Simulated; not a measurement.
# MgO (Periclase, Fm-3m): top mode with the field, highest of q along x, y and z against volume, fitted and tested on a withheld row

The database entry behind the starting cell differs from later determinations by our own check (about 0.1 % long), so it need not match the best structure at ambient conditions.

System: MgO (Periclase, Fm-3m), 1 O and 1 Mg in the cell. From the study “MgO (Periclase, Fm-3m): zone-centre modes under pressure”.

Method: DFT LDA, scalar-relativistic, plane waves, PAW; PAW set soft_1. Settings shared by all rows: cutoff 420 eV. These are harmonic frequencies at zero temperature: anharmonic shifts, linewidths and thermal expansion are left out. The PAW files were made for PBE; the program adapts parts of them to the functional of the run, but their partial waves stay those of PBE, an approximation that was not tested in this session. Only the zone centre was solved, so an instability at another wavevector cannot show here.

Each row is one cell with its response, relaxed at fixed volume as far as symmetry leaves anything free; energies are extrapolated to zero smearing, and E0 is that at rest; shape and atoms are relaxed in each cell where symmetry leaves them free.

Results; the value marked ? is withheld:

| volume (Å³/atom) | top mode with the field, highest of q along x, y and z (cm⁻¹) |
| --- | --- |
| 8.1028 | 798.4 |
| 8.2829 | 780.2 |
| 8.4629 | 762.8 |
| 8.643 | 746.0 |
| 8.823 | ? |
| 8.9131 | 722.1 |
| 9.0031 | 714.4 |
| 9.1832 | 699.5 |
| 9.3632 | 685.0 |
| 9.5433 | 671.1 |

**Question.** What top mode with the field, highest of q along x, y and z should the row at volume = 8.823 Å³/atom hold? Fit a suitable law to the other rows.

**Law.** A mode with a constant Grüneisen parameter γ obeys ln ω = const − γ ln V, a straight line in u = ln(V/8.9131). In symbols, ln ω = c0 + c1 u, with top mode with the field, highest of q along x, y and z in cm⁻¹.

**Fit.** Least squares on 9 rows: the means are -0.0104178 for u and 6.59291 for ln ω; the sums about the means are Sxx = 0.0252045 and Sxy = -0.0267478. So c1 = Sxy/Sxx = -1.0612 and c0 = 6.59291 − c1 × (-0.0104178) = 6.58186.

| volume (Å³/atom) | u | ln ω | computed | fit | computed − fit |
| --- | --- | --- | --- | --- | --- |
| 8.1028 | -0.095312 | 6.6826 | 798.4 | 798.72 | -0.32 |
| 8.2829 | -0.073329 | 6.6596 | 780.2 | 780.30 | -0.10 |
| 8.4629 | -0.05183 | 6.6370 | 762.8 | 762.70 | 0.10 |
| 8.643 | -0.030772 | 6.6147 | 746.0 | 745.84 | 0.16 |
| 8.9131 | 0 | 6.5822 | 722.1 | 721.88 | 0.22 |
| 9.0031 | 0.010047 | 6.5714 | 714.4 | 714.23 | 0.17 |
| 9.1832 | 0.029854 | 6.5504 | 699.5 | 699.37 | 0.13 |
| 9.3632 | 0.049265 | 6.5294 | 685.0 | 685.11 | -0.11 |
| 9.5433 | 0.068317 | 6.5089 | 671.1 | 671.40 | -0.30 |

The slope gives γ = −c1 = 1.06: the frequency falls as the cell expands.

**Prediction.** At volume = 8.823 Å³/atom, u = -0.01016, the fit gives ln ω = 6.5926, so the law predicts 729.71 cm⁻¹. The computed value is 729.9 cm⁻¹, 0.19 above the prediction (under 0.1 % of it). The row lies between fitted rows, so this is an interpolation.

Measured cost of this study's runs, whether or not they are used above (LDA, MgO, 2 atoms, cutoff 420 eV), all on 4 threads of Arm Neoverse V1, shared host:

| run | k-mesh | runs | wall time |
| --- | --- | --- | --- |
| cell relaxation | 10×10×10 | 1 | 2.6 s |
| cell relaxation | 12×12×12 | 1 | 1.1 s |
| DFPT phonons and Raman tensors | 12×12×12 | 1 | 62 s |
| SCF | 12×12×12 | 9 | 0.48 to 0.96 s each |
| DFPT phonons | 12×12×12 | 9 | 4.2 to 5.9 s each |

[Hosts, paths, dates, database ids (printed as entryN), source tags and the programs' standing remarks are cut or masked in the printed files.]
